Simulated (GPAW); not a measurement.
Records of electronic-structure calculations.

### Monolayer T-SnS2, strain -2 %: surface electronic structure

The cell holds 3 atoms: 2 S and 1 Sn. Cell: a = 3.566 Å, b = 3.566 Å, c = 17.934 Å, α = 90.0°, β = 90.0°, γ = 120.0°. It derives from SnS2. How the cell was made: sheets cut from a layered crystal; 1 sheet; biaxial strain (%): -2.; then relaxed. Regions: L1, 1 atom (1 S); L2, 1 atom (1 Sn); L3, 1 atom (1 S). Vacuum lies along c.

```xyz
3
Lattice="3.5662 0.0000 0.0000 -1.7831 3.0884 0.0000 0.0000 0.0000 17.9340" Properties=species:S:1:pos:R:3
S     0.0000    2.0590   10.4664
Sn    0.0000    0.0000    8.9670
S     1.7831    1.0295    7.4676
```

```yaml
method: DFT, PBEsol, PAW datasets of GPAW, plane waves, scalar-relativistic
program: GPAW 26.7.0
settings_of_one_run: cutoff 420 eV, 12×12×1 k-mesh, Fermi-Dirac occupations, smearing width 0.02 eV, gpaw pw, DOS method Gaussian, spectral half width 0.1 eV, supercell matrix ([1, 0, 0], [0, 1, 0], [0, 0, 1]), primitive lattice ([3.56622, 0.0, 0.0], [-1.78311, 3.088437, 0.0], [0.0, 0.0, 17.934]) Å, weights of the smooth orbitals' Fourier coefficients, renormalised
cost: 2 runs, 2.8 min in all on 2 MPI ranks of Intel Xeon at 2.80GHz (Skylake/Cascade Lake), shared host (the runs of this entry)
notes: Spin–orbit coupling is left out, which matters for the heavy atoms here. The affinity uses the Kohn–Sham gap, which is too small, so the true affinity is lower and the true ionisation potential usually higher.
ionisation_potential: 6.57 eV
electron_affinity_kohn_sham: 5.09 eV
```

The valence top of monolayer T-SnS2, strain -2 % lies 6.57 eV below the vacuum and the lowest empty level 5.09 eV. The gap on the path is indirect, from a point between Γ and M to M.

[Logs are printed without paths, hosts, clocks, repeated set-up lines and the standing remarks that a program may print on its own settings, such as how far it seeks lower states.]

[Hosts, paths, dates, database ids (printed as entryN), source tags and the programs' standing remarks are cut or masked in the printed files.]

[Maps of the electrostatic potential energy from the unnamed code leave out the sawtooth potential of an applied field or a dipole correction, so their vacuum need not be flat; work functions include it.]
